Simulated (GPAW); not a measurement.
**Optical response of IrO2**

Aim: the dielectric function of IrO2, and the optical constants that follow from it. The cell comes from an older database entry, whose edges can differ from later determinations, mostly by under a per cent.

Calculated with GPAW 26.7.0; DFT, PBE, plane-wave PAW (GPAW data sets), scalar-relativistic, RPA, optical limit.

Report form: the programs' logs are mostly left out.

## Step 1: The starting structure

It takes space group P4_2/mnm (No. 136, tetragonal). Conventional cell: a = 4.505 Å, b = 4.505 Å, c = 3.159 Å, α = 90.00°, β = 90.00°, γ = 90.00°. Ir has 6 O at 1.96 to 2.00 Å nearest. Nearest to O lie 3 Ir at 1.96 to 2.00 Å. Farther neighbours and most contacts between anions are not listed.

Coordinates:

```
Ir O
1.0
     4.50510    0.00000    0.00000
     0.00000    4.50510    0.00000
     0.00000    0.00000    3.15860
Ir O
2 4
Cartesian
  2.2525 2.2525 1.5793
  0.0000 0.0000 0.0000
  3.6388 0.8663 1.5793
  3.1189 3.1189 0.0000
  0.8663 3.6388 1.5793
  1.3862 1.3862 0.0000
```

## Step 2: Ground state

The self-consistent density comes first; it also tells whether there is a gap, which decides the occupations and the need for a Drude term.

This step: DFT, PBE, plane-wave PAW (GPAW data sets), scalar-relativistic, ground state (GPAW 26.7.0).

File gs.py:

```python
from ase import Atoms
from ase.dft.bandgap import bandgap
from gpaw import GPAW, PW, FermiDirac

atoms = Atoms(['Ir', 'Ir', 'O', 'O', 'O', 'O'],
              cell=[[4.505100000000, 0.000000000000, 0.000000000000],
                    [0.000000000000, 4.505100000000, 0.000000000000],
                    [0.000000000000, 0.000000000000, 3.158600000000]],
              scaled_positions=[[0.500000000000, 0.500000000000, 0.500000000000],
                                [0.000000000000, 0.000000000000, 0.000000000000],
                                [0.807700000000, 0.192300000000, 0.500000000000],
                                [0.692300000000, 0.692300000000, 0.000000000000],
                                [0.192300000000, 0.807700000000, 0.500000000000],
                                [0.307700000000, 0.307700000000, 0.000000000000]],
              pbc=[True, True, True])
atoms.calc = GPAW(mode=PW(500), xc='PBE', kpts={'size': (5, 5, 7), 'gamma': True},
                  occupations=FermiDirac(0.05), maxiter=150, txt='gs.txt')
print('energy (eV)', atoms.get_potential_energy())
print('Fermi level (eV)', atoms.calc.get_fermi_level())
print('valence electrons', atoms.calc.get_number_of_electrons())
print('gap (eV)', bandgap(atoms.calc, output=None)[0])
print('direct gap (eV)', bandgap(atoms.calc, direct=True, output=None)[0])
atoms.calc.write('gs.gpw')
```

Command:

```sh
> OMP_NUM_THREADS=1 python gs.py
```

Wall time 50 s (1 thread of Arm Neoverse V1, shared host); peak memory 0.19 GiB.

This run has no spin polarisation, although Ir can carry a moment.

Numbers from this step:

```
energy       : -42.74 eV
Fermi energy : 8.900 eV
electrons    : 54
```

There are states at the Fermi level within the smearing, so the occupations stay smeared and the carriers get a Drude term.

## Step 3: Bands for the response

At the fixed density, many empty bands are solved on the mesh of the response, since the spectrum sums over them.

This step: DFT, PBE, plane-wave PAW (GPAW data sets), scalar-relativistic, bands at fixed density (GPAW 26.7.0).

File nscf.py:

```python
from ase.dft.bandgap import bandgap
from gpaw import GPAW, FermiDirac

calc = GPAW('gs.gpw').fixed_density(kpts={'size': (10, 10, 14), 'gamma': True}, nbands=64, convergence={'bands': 58},
                                    occupations=FermiDirac(0.05), txt='nscf.txt')
print('gap (eV)', bandgap(calc, output=None)[0])
print('direct gap (eV)', bandgap(calc, direct=True, output=None)[0])
print('top band over the Fermi level (eV)', min(calc.get_eigenvalues(kpt=k)[57] for k in range(len(calc.get_ibz_k_points()))) - calc.get_fermi_level())
calc.write('full.gpw', mode='all')
```

Command:

```sh
> OMP_NUM_THREADS=1 python nscf.py
```

Run time: 10 min. Hardware: 1 thread; peak memory 0.69 GiB.

## Step 4: Dielectric function, RPA

Local fields let the induced charge screen the field inside the cell, which as a rule lowers ε, most along directions where the density is uneven.

This step: DFT, PBE, plane-wave PAW (GPAW data sets), scalar-relativistic, RPA, optical limit (GPAW 26.7.0).

File df.py:

```python
from gpaw.response.df import DielectricFunction

df = DielectricFunction('full.gpw', frequencies={'type': 'nonlinear', 'domega0': 0.03, 'omega2': 8},
                        ecut=50,
                        eta=0.15,
                        nbands=58,
                        rate=0.05,
                        txt='df.txt')
for direction in ['x', 'z']:
    df.get_dielectric_function(xc='RPA', direction=direction, filename=f'df_{direction}.csv')
```

Command:

```sh
> OMP_NUM_THREADS=1 python df.py
```

Wall time 2 min (1 thread); peak memory 0.32 GiB.

The Im ε has structure finer than the step of the table below, so its rows give means over 0.5 eV, whole bins alone (the curve runs from 0.305 to 14.0 eV). Peaks (eV: height): E ∥ x 3.22: 6.05, 4.61: 5.04, 7.10: 6.75; E ∥ z 6.18: 8.94, 7.21: 8.20.

Sum at mesh points, not converged in k. Im ε against photon energy; means over each step:

```tsv
photon energy (eV)	E ∥ x	E ∥ z
1.0	5.64	10.4
1.5	3.43	6.77
2.0	2.41	3.56
2.5	3.03	2.07
3.0	5.58	2.28
3.5	5.32	3.38
4.0	4.32	4.04
4.5	4.71	4.70
5.0	4.69	6.79
5.5	4.54	7.46
6.0	4.43	7.89
6.5	4.95	8.03
7.0	6.35	7.46
7.5	5.64	6.96
8.0	3.52	5.32
8.5	2.77	4.05
9.0	2.98	4.02
9.5	2.16	3.56
10.0	1.78	2.75
10.5	1.74	2.10
11.0	1.91	1.86
11.5	2.10	1.76
12.0	2.22	1.68
12.5	2.10	1.61
13.0	1.84	1.35
13.5	1.72	1.19
```

Values under 1 per cm are given as 1; sum at mesh points, not converged in k. The absorption coefficient by photon energy:

```tsv
photon energy (eV)	E ∥ x (1/cm)	E ∥ z (1/cm)
0.492	3.5e5	2.3e5
1.010	2.9e5	2.6e5
1.486	2.0e5	2.7e5
1.985	1.3e5	2.1e5
2.508	1.5e5	1.2e5
3.018	3.4e5	1.4e5
3.510	4.1e5	2.3e5
3.980	4.2e5	3.0e5
4.516	5.0e5	3.7e5
4.981	5.8e5	5.9e5
5.515	6.4e5	7.8e5
6.021	6.6e5	9.0e5
6.494	7.5e5	1.1e6
6.985	1.1e6	1.2e6
7.496	1.3e6	1.5e6
8.026	1.2e6	1.5e6
8.516	9.6e5	1.3e6
9.023	1.1e6	1.4e6
9.483	1.0e6	1.4e6
10.026	8.1e5	1.4e6
10.519	7.7e5	1.2e6
11.029	8.3e5	1.1e6
11.479	9.0e5	1.1e6
12.023	1.0e6	1.0e6
12.504	1.1e6	1.1e6
13.000	1.0e6	9.3e5
13.512	9.9e5	7.8e5
```

The reflectivity at normal incidence has structure finer than the step of the table below, so its rows give means over 0.5 eV, whole bins alone (the curve runs from 0.305 to 14.0 eV). Peaks (eV: height): E ∥ x 3.22: 27.0, 7.67: 35.6, 9.15: 24.5, 12.42: 14.4; E ∥ z 7.38: 38.7, 9.89: 35.0.

Sum at mesh points, not converged in k. Reflectivity at normal incidence against photon energy; means over each step:

```tsv
photon energy (eV)	E ∥ x (%)	E ∥ z (%)
1.0	67.5	50.5
1.5	28.1	34.3
2.0	13.9	19.6
2.5	20.3	14.2
3.0	26.3	19.1
3.5	24.7	22.7
4.0	21.3	23.9
4.5	22.8	25.8
5.0	22.6	30.0
5.5	22.2	30.8
6.0	21.7	31.9
6.5	23.5	34.3
7.0	29.8	33.9
7.5	34.4	38.1
8.0	31.6	37.5
8.5	21.5	32.5
9.0	23.2	30.5
9.5	20.6	32.8
10.0	13.4	33.7
10.5	10.8	28.0
11.0	10.8	22.0
11.5	12.0	18.1
12.0	13.6	15.5
12.5	14.0	15.1
13.0	12.2	11.8
13.5	10.7	7.70
```

Sum at mesh points, not converged in k. Table of loss function −Im 1/ε at q → 0 by energy loss; read off at these points:

```tsv
energy loss (eV)	E ∥ x	E ∥ z
0.50	0.00702	0.0304
1.00	0.0663	0.0955
1.50	0.295	0.139
2.00	0.175	0.238
2.50	0.0648	0.105
3.00	0.0921	0.0580
3.50	0.135	0.0620
4.00	0.156	0.0690
4.50	0.123	0.0659
5.00	0.147	0.0718
5.50	0.161	0.0938
6.00	0.156	0.0942
6.50	0.141	0.119
7.00	0.137	0.133
7.50	0.172	0.146
8.00	0.273	0.177
8.39	0.371	0.232
8.50	0.359	0.242
9.00	0.323	0.242
9.50	0.468	0.270
9.89	0.533	0.292
10.00	0.523	0.321
10.50	0.466	0.448
11.00	0.377	0.534
11.50	0.359	0.559
12.00	0.382	0.587
12.50	0.425	0.616
13.00	0.471	0.686
13.25	0.467	0.688
13.34	0.473	0.674
13.50	0.466	0.618
```

Sum at mesh points, not converged in k. The Im ε, E ∥ x by photon energy; read off at these points:

```tsv
photon energy (eV)	without local fields	with local fields
0.50	17.3	17.3
1.00	5.42	5.41
1.50	3.37	3.38
2.00	2.31	2.33
2.50	2.87	2.83
3.00	5.66	5.68
3.22	5.99	6.05
3.50	5.00	5.05
4.00	4.08	4.08
4.50	4.95	4.86
4.61	5.11	5.04
5.00	4.91	4.78
5.50	4.78	4.65
6.00	4.56	4.42
6.50	5.13	4.88
7.00	6.66	6.50
7.10	6.87	6.74
7.50	5.77	5.78
8.00	3.47	3.46
8.50	2.97	2.76
8.89	3.28	3.15
9.00	3.23	3.10
9.50	2.20	2.14
10.00	1.83	1.74
10.50	1.95	1.72
11.00	2.34	1.93
11.50	2.46	2.09
11.71	2.53	2.23
12.00	2.33	2.19
12.50	2.18	2.12
13.00	1.91	1.81
13.50	1.90	1.71
```

At chosen wavelengths:

```tsv
wavelength (nm)	n x	k x	R (%) x	1/α x	n z	k z	R (%) z	1/α z
1550	0.92	3.955	81.0	31 nm	1.98	3.506	62.6	35 nm
800	1.38	1.213	22.7	53 nm	1.95	1.779	34.3	36 nm
532	2.26	0.489	16.8	87 nm	1.88	0.629	13.4	67 nm
405	2.55	1.139	26.6	28 nm	2.49	0.475	19.7	68 nm
365	2.24	1.239	25.6	23 nm	2.63	0.609	22.4	48 nm
308	2.03	0.977	19.9	25 nm	2.65	0.740	23.6	33 nm
248	2.10	1.139	23.0	17 nm	2.89	1.186	30.1	17 nm
```

A polished face would reflect 15 % of daylight and look faintly violet (CIE x = 0.293, y = 0.290 under D65).

## Step 5: What came out

In words: At this level (PBE, RPA) IrO2 is a metal. The mesh is too coarse to trust the carriers' weight, the reflectivity or the colour to better than tens of per cent. A polished face would reflect 15 % of daylight and look faintly violet (CIE x = 0.293, y = 0.290 under D65). The carriers' damping of 0.05 eV is typed, not computed; it shapes the response at the lowest energies. The run has no spin polarisation; magnetic order or correlation, untested here, could change the spectrum. Spin-orbit coupling is left out although heavy atoms are present. In this version of GPAW the matrix elements of the optical limit are incomplete, which can lower ε − 1 by up to a tenth where first-row anions or d states rule, and shift it by more in d metals. GPAW's carrier term has the form −ωp²/(ω + i·rate)², which damps like twice the rate and fails at low energy, so the curves leave the lowest energies out. The sum runs over mesh points 0.14 Å⁻¹ apart with no interpolation, so peaks are partly noise of the mesh, and the Drude plasma energy, a sum over the Fermi surface, isn't converged.

[Machine, clock and banner lines and Python warnings are left out of the logs.]

[Logs are printed without paths, hosts, clocks, repeated set-up lines and the standing remarks that a program may print on its own settings, such as how far it seeks lower states.]

[Hosts, paths, dates, database ids (printed as entryN), source tags and the programs' standing remarks are cut or masked in the printed files.]
